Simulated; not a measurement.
**The energy per atom of MnAl12 (Im-3)**

Wanted: MnAl12 (Im-3) at rest, in the settings of the defect cells.

Calculated with an electronic-structure code; plane-wave PAW DFT, r2SCAN; relaxation of a reference phase for chemical potentials; PAW set soft_1.

## 1. Starting point

The structure is cubic, space group Im-3 (No. 204). Conventional cell: a = 7.404 Å, b = 7.404 Å, c = 7.404 Å, α = 90.00°, β = 90.00°, γ = 90.00°. Nearest to Mn lie 12 Al at 2.64 Å. Nearest to Al lie 1 Mn at 2.64 Å and 10 Al at 2.74 to 2.89 Å. Farther neighbours are not listed.

## 2. Reference phase

Lattice and positions are set free, within the symmetry that the program keeps.

Contents of r2scan/input.yaml:

```yaml
crystal:
  lattice:
    - [-3.7020826, 3.7020826, 3.7020826]
    - [3.7020826, -3.7020826, 3.7020826]
    - [3.7020826, 3.7020826, -3.7020826]
  atoms:
    - { symbol: Mn, position: [0.0, 0.0, 0.0] }
    - { symbol: Al, position: [0.30488384, 0.11970564, 0.8148218] }
    - { symbol: Al, position: [0.69511616, 0.88029436, 0.1851782] }
    - { symbol: Al, position: [0.69511616, 0.50993796, 0.8148218] }
    - { symbol: Al, position: [0.30488384, 0.49006204, 0.1851782] }
    - { symbol: Al, position: [0.11970564, 0.8148218, 0.30488384] }
    - { symbol: Al, position: [0.88029436, 0.1851782, 0.69511616] }
    - { symbol: Al, position: [0.50993796, 0.8148218, 0.69511616] }
    - { symbol: Al, position: [0.49006204, 0.1851782, 0.30488384] }
    - { symbol: Al, position: [0.8148218, 0.30488384, 0.11970564] }
    - { symbol: Al, position: [0.1851782, 0.69511616, 0.88029436] }
    - { symbol: Al, position: [0.8148218, 0.69511616, 0.50993796] }
    - { symbol: Al, position: [0.1851782, 0.30488384, 0.49006204] }
basis:
  ecutwfc: 500
  xc_grid: 2
hamiltonian:
  xc: r2scan
  pseudopotentials: { kind: paw, paw: { folder: soft_1 } }
kpoints:
  mp_grid: { grid: [8, 8, 8] }
scf:
  occupations: { method: fermi_dirac, width: 0.05 }
  max_iter: 150
output:
  forces: true
  stress: true
relax:
  f_tol: 0.01
  max_steps: 60
  cell: {}
checkpoint:
  write: "../r2scan.run"
  compress: false
  write_wavefunctions: false
  write_every: 100000
```

On the command line:

```console
$ dft run input.yaml --threads 4 --pin off --max-ram 6594MiB --backend cpu --events-out ev --progress --plain --runs-dir out
```

Numbers of over 12 decimals in the logs are rounded to 6 here.

Log:

```text
[... repeated set-up lines and file paths are left out, and long positions are rounded to six places ...]
Engine: dft, aarch64-unknown-linux-gnu
Pseudopotentials: kind: paw
Pseudopotential: Mn, paw, valence charge 15, recommended cutoff 500 eV (meta_gga), soft_1/Mn.paw
Pseudopotential: Al, paw, valence charge 3, recommended cutoff 500 eV (meta_gga), soft_1/Al.paw
Functional definition: r2SCAN
  parameter k0 = 0.174
  parameter k1 = 0.065
  parameter a1 = 4.9479
  exchange = r2scan_x(k0 = k0, k1 = k1, a1 = a1)
  correlation = r2scan_c
Crystal: 13 atoms, lattice volume = 202.954 Å³
Basis set: ecut = 500 eV, 5233 PW (Γ), exchange–correlation on 96×96×96 points (8 copies of the dense FFT grid, shifted against one another)
Bands: 39, of which v1, the nominal top of the filled ones, is band 26 counted from 1 (25 counted from 0)
Symmetry: 24 space group operations
Space group: Im-3 (ITA 204), of the structure as read, at distance tolerance 5.9e-5 Å
k-points: 35 of 512
Non-local potential: Mn, projectors of the file, l = 0: 3, l = 1: 2, l = 2: 3, l = 3: 1
Non-local potential: Al, projectors of the file, l = 0: 2, l = 1: 2, l = 2: 1
PAW form: soft (Blöchl's): semilocal exchange-correlation on the pseudo side does not see the compensation charge
PAW frozen core: Mn, regenerated for the run's functional (the file was generated under x = pbe(κ = 0.804, μ = 0.219515), c = pbe(β = 0.066725))
PAW frozen core: Al, regenerated for the run's functional (the file was generated under x = pbe(κ = 0.804, μ = 0.219515), c = pbe(β = 0.066725))
PAW one-centre angular grid: Mn, 590 points (default); XC on 160 Gauss nodes
PAW one-centre angular grid: Al, 302 points (default); XC on 160 Gauss nodes
Initial density: superposition of atomic densities (chi_scale 0.1, normalization cell, long waves kept (reshape's long-wave potential 0.00 eV rms))
Initial wavefunctions: pseudopotential atomic-orbital guess
Functional: x = r2scan, c = r2scan; τ floored in thin density (d = 2e-4 eV/Å³)
SCF iter   1: F=—  HF=-10393.075778 eV  |F-HF|=—  |Δ(HF+E_count)|=         —  Δρ=1.19e-1  dr2=5.08e1  dr2_τ=6.71e-1  ethr=3.10e-3  ⟨swp⟩=6.8  Hψ=6594  notcnv=0  defer=11
preconditioner: auto → Kerker (q_TF=auto, 2.167 Å⁻¹)  [metal: Δε(μ)=0.038 eV  Ē_g=7.082 eV  σ=0.050 eV  W_gap=0.18  n_scr=42 (ndim 8)  ℏωp=17.1 eV  f_vac=0.000  D(μ)=3.19/eV (n_scr^D=12)]
SCF iter   2: F=—  HF=-10404.494792 eV  |F-HF|=—  |Δ(HF+E_count)|=    1.14e1  Δρ=2.60e-1  dr2=1.64e2  dr2_τ=2.89e0  ethr=3.10e-3  ⟨swp⟩=5.1  Hψ=3593  notcnv=0  defer=144  recentre
SCF iter   3: F=—  HF=-10390.344377 eV  |F-HF|=—  |Δ(HF+E_count)|=    1.42e1  Δρ=2.77e-2  dr2=2.64e0  dr2_τ=1.37e-2  ethr=3.10e-3  ⟨swp⟩=3.6  Hψ=3264  notcnv=0  defer=131
SCF iter   4: F=—  HF=-10390.875934 eV  |F-HF|=—  |Δ(HF+E_count)|=   5.32e-1  Δρ=8.76e-2  dr2=2.08e1  dr2_τ=1.88e-1  ethr=3.10e-3  ⟨swp⟩=2.3  Hψ=2790  notcnv=0  defer=136  recentre
SCF iter   5: F=—  HF=-10390.257231 eV  |F-HF|=—  |Δ(HF+E_count)|=   6.19e-1  Δρ=5.72e-2  dr2=6.26e0  dr2_τ=6.50e-2  ethr=3.10e-3  ⟨swp⟩=3.2  Hψ=2902  notcnv=0  defer=128
SCF iter   6: F=—  HF=-10389.739446 eV  |F-HF|=—  |Δ(HF+E_count)|=   5.18e-1  Δρ=6.41e-3  dr2=9.84e-2  dr2_τ=2.20e-3  ethr=3.10e-3  ⟨swp⟩=2.1  Hψ=2754  notcnv=0  defer=133
SCF iter   7: F=—  HF=-10390.021457 eV  |F-HF|=—  |Δ(HF+E_count)|=   2.82e-1  Δρ=4.38e-2  dr2=3.54e0  dr2_τ=4.04e-2  ethr=1.93e-4  ⟨swp⟩=3.0  Hψ=2745  notcnv=0  defer=137
SCF iter   8: F=—  HF=-10389.875853 eV  |F-HF|=—  |Δ(HF+E_count)|=   1.46e-1  Δρ=2.90e-2  dr2=1.44e0  dr2_τ=1.60e-2  ethr=1.93e-4  ⟨swp⟩=2.3  Hψ=2152  notcnv=0  defer=125
SCF iter   9: F=—  HF=-10389.743443 eV  |F-HF|=—  |Δ(HF+E_count)|=   1.32e-1  Δρ=1.04e-2  dr2=2.05e-1  dr2_τ=2.31e-3  ethr=1.93e-4  ⟨swp⟩=2.3  Hψ=2565  notcnv=0  defer=125
SCF iter  10: F=—  HF=-10389.726916 eV  |F-HF|=—  |Δ(HF+E_count)|=   1.65e-2  Δρ=5.23e-4  dr2=1.04e-3  dr2_τ=1.07e-5  ethr=1.93e-4  ⟨swp⟩=2.2  Hψ=2001  notcnv=0  defer=125
SCF iter  11: F=—  HF=-10389.727077 eV  |F-HF|=—  |Δ(HF+E_count)|=   1.62e-4  Δρ=6.15e-4  dr2=9.27e-4  dr2_τ=1.04e-5  ethr=2.04e-6  ⟨swp⟩=2.1  Hψ=2247  notcnv=0  defer=125
SCF iter  12: F=—  HF=-10389.727045 eV  |F-HF|=—  |Δ(HF+E_count)|=   3.19e-5  Δρ=7.49e-5  dr2=8.33e-6  dr2_τ=2.74e-7  ethr=1.82e-6  ⟨swp⟩=1.0  Hψ=1245  notcnv=0  defer=125
SCF iter  13: F=—  HF=-10389.727012 eV  |F-HF|=—  |Δ(HF+E_count)|=   3.36e-5  Δρ=2.83e-5  dr2=1.29e-6  dr2_τ=1.96e-8  ethr=1.63e-8  ⟨swp⟩=2.5  Hψ=1964  notcnv=0  defer=125
SCF iter  14: F=-10389.727012 eV  HF=-10389.727012 eV  |F-HF|=2.46e-8  |Δ(HF+E_count)|=   5.22e-7  Δρ=4.63e-6  dr2=4.05e-8  dr2_τ=4.45e-10  ethr=1.96e-10  ⟨swp⟩=3.1  Hψ=5184  notcnv=0
SCF 1 converged in 14 iterations: F = -10389.727012 eV  dr2 = 4.05e-8
  greatest PAW one-centre occupation: 1.000 electrons in one spin orbital (limit 2), on the Mn atom at site 0 (counted from 0), in its partial waves of l = 1
relax step   1: F+E_penalty+E_count = -10389.72701249 eV  Δ(F+E_penalty+E_count) = +0.000e0 eV  max|allowed force component| = 2.509e-2 eV/Å  Δτ_max = 0.0000 Å  P = +0.308 GPa  Ω = 202.954 Å³  (14 SCF iters, dr2 threshold 1.00e-7 eV, accepted)
[... the SCF cycles and remarks between the steps are left out from here to the last step ...]
relax step   2: F+E_penalty+E_count = -10389.72837751 eV  Δ(F+E_penalty+E_count) = -1.365e-3 eV  max|allowed force component| = 1.078e-2 eV/Å  Δτ_max = 0.0054 Å  P = -0.079 GPa  Ω = 203.882 Å³  energy of the carried Pulay correction = -6.736e-5 eV  (7 SCF iters, dr2 threshold 2.37e-7 eV, accepted)
relax step   3: F+E_penalty+E_count = -10389.72850104 eV  Δ(F+E_penalty+E_count) = -1.235e-4 eV  max|allowed force component| = 7.246e-4 eV/Å  Δτ_max = 0.0009 Å  P = -0.007 GPa  Ω = 203.735 Å³  energy of the carried Pulay correction = -5.675e-5 eV  (6 SCF iters, dr2 threshold 1.58e-8 eV, accepted)
Initial wavefunctions: pseudopotential atomic-orbital guess (no wavefunctions were taken with the density)
iter 1 solved again at ethr=4.97e-6 eV; its pass at ethr=3.10e-3 eV (dr2=2.53e-3 eV) is discarded
SCF iter   1: F=—  HF=-10389.728589 eV  |F-HF|=—  |Δ(HF+E_count)|=         —  Δρ=8.32e-6  dr2=1.50e-8  dr2_τ=8.76e-9  ethr=4.97e-6  ⟨swp⟩=2.5  Hψ=9348  notcnv=0
eigensolver tolerance schedule: the retry pair's looser diagonalisation over-reported the residual by 168771.49 of it (diagonalisation noise at an unbounded share of the residual, at the tolerance the schedule requests for it); [...]
SCF iter   2: F=—  HF=-10389.728558 eV  |F-HF|=—  |Δ(HF+E_count)|=   3.10e-5  Δρ=5.31e-6  dr2=3.72e-8  dr2_τ=8.75e-9  ethr=2.94e-11  ⟨swp⟩=3.6  Hψ=3292  notcnv=0
SCF iter   3: F=—  HF=-10389.728558 eV  |F-HF|=—  |Δ(HF+E_count)|=   1.53e-7  Δρ=8.26e-6  dr2=1.37e-7  dr2_τ=4.23e-9  ethr=2.94e-11  ⟨swp⟩=2.4  Hψ=1948  notcnv=0  recentre
SCF iter   4: F=—  HF=-10389.728558 eV  |F-HF|=—  |Δ(HF+E_count)|=   6.81e-8  Δρ=2.12e-6  dr2=7.23e-9  dr2_τ=9.57e-10  ethr=2.94e-11  ⟨swp⟩=2.0  Hψ=2213  notcnv=0
SCF iter   5: F=—  HF=-10389.728558 eV  |F-HF|=—  |Δ(HF+E_count)|=   1.86e-8  Δρ=1.13e-6  dr2=9.17e-10  dr2_τ=1.99e-10  ethr=1.42e-11  ⟨swp⟩=2.0  Hψ=1954  notcnv=0
SCF iter   6: F=—  HF=-10389.728558 eV  |F-HF|=—  |Δ(HF+E_count)|=   1.41e-8  Δρ=3.14e-7  dr2=1.73e-10  dr2_τ=8.74e-12  ethr=1.80e-12  ⟨swp⟩=2.0  Hψ=2089  notcnv=0
SCF iter   7: F=-10389.728558 eV  HF=-10389.728558 eV  |F-HF|=3.64e-12  |Δ(HF+E_count)|=  7.64e-10  Δρ=1.39e-7  dr2=1.41e-11  dr2_τ=8.37e-12  ethr=1.00e-12  ⟨swp⟩=4.0  Hψ=3706  notcnv=0
SCF 4 converged in 7 iterations: F = -10389.728558 eV  dr2 = 1.41e-11
relax step   4: F+E_penalty+E_count = -10389.72855829 eV  Δ(F+E_penalty+E_count) = -5.725e-5 eV  max|allowed force component| = 7.320e-4 eV/Å  Δτ_max = 0.0000 Å  P = -0.007 GPa  Ω = 203.735 Å³  stress off target by 7.06e-3 GPa  SCF on the basis re-selected at this cell (its energy is not comparable with the rows above)  (7 SCF iters)
basis re-selected at this cell: Δ(F+E_penalty+E_count) = -5.725e-5 eV, ΔP = -0.000 GPa vs the last step (what re-selecting the basis moved, of the pressure what is left beyond the Pulay correction that the steps carried, after the strain that the cell walked [...]
SCF converged after 7 iterations
Free energy (F): -10389.728558 eV
Harris-Foulkes:  -10389.728558 eV  (|F-HF|=3.64e-12)
Internal energy: -10389.705443 eV  (E = F + TS)
E sigma→0 (E₀):  -10389.717001 eV
Entropy (-TS):   -0.023115 eV (-1.778 meV/atom)
Fermi energy:    8.646645 eV
--- Per-component energies (eV) ---
  E_band       = -203.208434
  E_kinetic    = 602.070773
  E_local      = -3563.163118  (includes V_loc(G=0)·N_el)
  E_nonlocal   = 572.993912
  E_hartree    = 1551.471883
  E_xc         = -527.771130
  E_vxc        = -535.167796  (∫ρ·V_xc dr)
  E_paw        = -7038.018834  (= ΣΔE_a)
  E_vpaw       = -408.881832  (= ΣTr[D̂ρ^β])
  E_aug_tail   = 0.000076  (compensation charges beyond the density's cutoff)
  E_vtau       = 25.996017  (kinetic-family band-sum trace: ∫τ·v_τ [+ j·A + Jᵃ·Aᵃ] dr)
  E_ewald      = -1986.284665
  E_core_change = -1.004339  (= ΣΔE_core)
  E_smearing   = -0.023115  (= −TS)
  E_closure    = 0.000000  (closes the sum)
  Σ components = -10389.728558   (vs F -10389.728558, Δ=0.00e0)
--- Forces (eV/Å), atoms counted from 1 ---
  atom   1  Mn    -0.00000000     0.00000000    -0.00000000
  atom   2  Al    -0.00073200     0.00000000    -0.00032799
  atom   3  Al     0.00073200    -0.00000000     0.00032799
  atom   4  Al    -0.00073200     0.00000000     0.00032799
  atom   5  Al     0.00073200    -0.00000000    -0.00032799
  atom   6  Al    -0.00000000    -0.00032799    -0.00073200
  atom   7  Al     0.00000000     0.00032799     0.00073200
  atom   8  Al     0.00000000     0.00032799    -0.00073200
  atom   9  Al    -0.00000000    -0.00032799     0.00073200
  atom  10  Al    -0.00032799    -0.00073200     0.00000000
  atom  11  Al     0.00032799     0.00073200    -0.00000000
  atom  12  Al     0.00032799    -0.00073200    -0.00000000
  atom  13  Al    -0.00032799     0.00073200     0.00000000
  max |Σ_I F_I| component: 2.93e-18 eV/Å
--- Stress (GPa, compression-positive) ---
       -0.007056       0.000000       0.000000
        0.000000      -0.007056      -0.000000
       -0.000000       0.000000      -0.007056
  P = ⅓ Tr σ = -0.0071 GPa (-0.071 kbar)
--- Relaxed structure (3 steps of the walk, 3 accepted, 1 SCFs on fresh bases) ---
  F+E_penalty+E_count = -10389.72855829 eV   max|allowed force component| = 7.320e-4 eV/Å   (the final SCF, on the basis selected at the relaxed cell)
  cell:  # Å, volume = 203.7352 Å³
    - [-3.706825, 3.706825, 3.706825]
    - [3.706825, -3.706825, 3.706825]
    - [3.706825, 3.706825, -3.706825]
  atoms:
    - { symbol: Mn, position: [0, 0, 0] }
    - { symbol: Al, position: [0.304277, 0.118667, 0.814390] }
    - { symbol: Al, position: [0.695723, 0.881333, 0.185610] }
    - { symbol: Al, position: [0.695723, 0.510113, 0.814390] }
    - { symbol: Al, position: [0.304277, 0.489887, 0.185610] }
    - { symbol: Al, position: [0.118667, 0.814390, 0.304277] }
    - { symbol: Al, position: [0.881333, 0.185610, 0.695723] }
    - { symbol: Al, position: [0.510113, 0.814390, 0.695723] }
    - { symbol: Al, position: [0.489887, 0.185610, 0.304277] }
    - { symbol: Al, position: [0.814390, 0.304277, 0.118667] }
    - { symbol: Al, position: [0.185610, 0.695723, 0.881333] }
    - { symbol: Al, position: [0.814390, 0.695723, 0.510113] }
    - { symbol: Al, position: [0.185610, 0.304277, 0.489887] }
```

The job ended after 33 s (4 threads of Arm Neoverse V1, shared host; peak memory 0.84 GiB).

This run has no spin polarisation, although Mn can carry a moment.

Relaxation path:

```
step  energy less that of the first step (eV)  largest force component (eV/Å)  pressure (GPa)  volume (Å³)
   1                                   0.0000                          0.0251            0.31       202.95
   2                                  -0.0014                          0.0108           -0.08       203.88
   3                                  -0.0015                          0.0007           -0.01       203.74
  4*                                  -0.0015                          0.0007           -0.01       203.74
```

Relaxation steps marked * repeat the geometry before them on a plane-wave basis chosen anew for their cell, so energy and pressure can jump there.

The run keeps the 24 symmetry operations that it works with, so distortions that break them were not tested.

```
conventional cell, symmetrised  before  after  change
                         a (Å)   7.404  7.414  +0.1 %
                         b (Å)   7.404  7.414  +0.1 %
                         c (Å)   7.404  7.414  +0.1 %
              volume (Å³/atom)   15.61  15.67  +0.4 %
```

The relaxed structure:

```xyz
13
Lattice="-3.7068 3.7068 3.7068 3.7068 -3.7068 3.7068 3.7068 3.7068 -3.7068" Properties=species:S:1:pos:R:3 pbc="T T T"
Mn    0.0000    0.0000    0.0000
Al    2.3308    3.7068   -1.4510
Al    1.3760    0.0000    5.1578
Al    2.3308    3.7068    1.4510
Al    1.3760    0.0000    2.2558
Al    3.7068   -1.4510    2.3308
Al    0.0000    5.1578    1.3760
Al    3.7068    1.4510    2.3308
Al    0.0000    2.2558    1.3760
Al   -1.4510    2.3308    3.7068
Al    5.1578    1.3760    0.0000
Al    1.4510    2.3308    3.7068
Al    2.2558    1.3760    0.0000
```

This step gave:

```yaml
energy_per_atom_on_the_program_s_zero: -799.2090 eV
```

## 3. Results

| Property | Result |
| --- | --- |
| formation energy from Mn (gamma-Mn, layered antiferromagnet) and Al (fcc) | -0.058 eV/atom |
| volume per atom, start and end | 15.61 and 15.67 Å³ |
| cell vectors at the end, lengths | 6.420, 6.420, 6.420 Å |

What this shows: The cell grew by 0.4 % in volume. First to last step the energy falls by 0.002 eV, across changes of basis; the largest move, 0.006 Å, is that of Al7 and 11 other atoms alike. The energy per atom is on the program's own zero and has a meaning only in differences between runs alike.

[Logs are printed without paths, hosts, clocks, repeated set-up lines and the standing remarks that a program may print on its own settings, such as how far it seeks lower states.]

[Elemental Th, Pa, Ac and Ra were run at their measured lattice, without relaxation.]

[Hosts, paths, dates, database ids (printed as entryN), source tags and the programs' standing remarks are cut or masked in the printed files.]
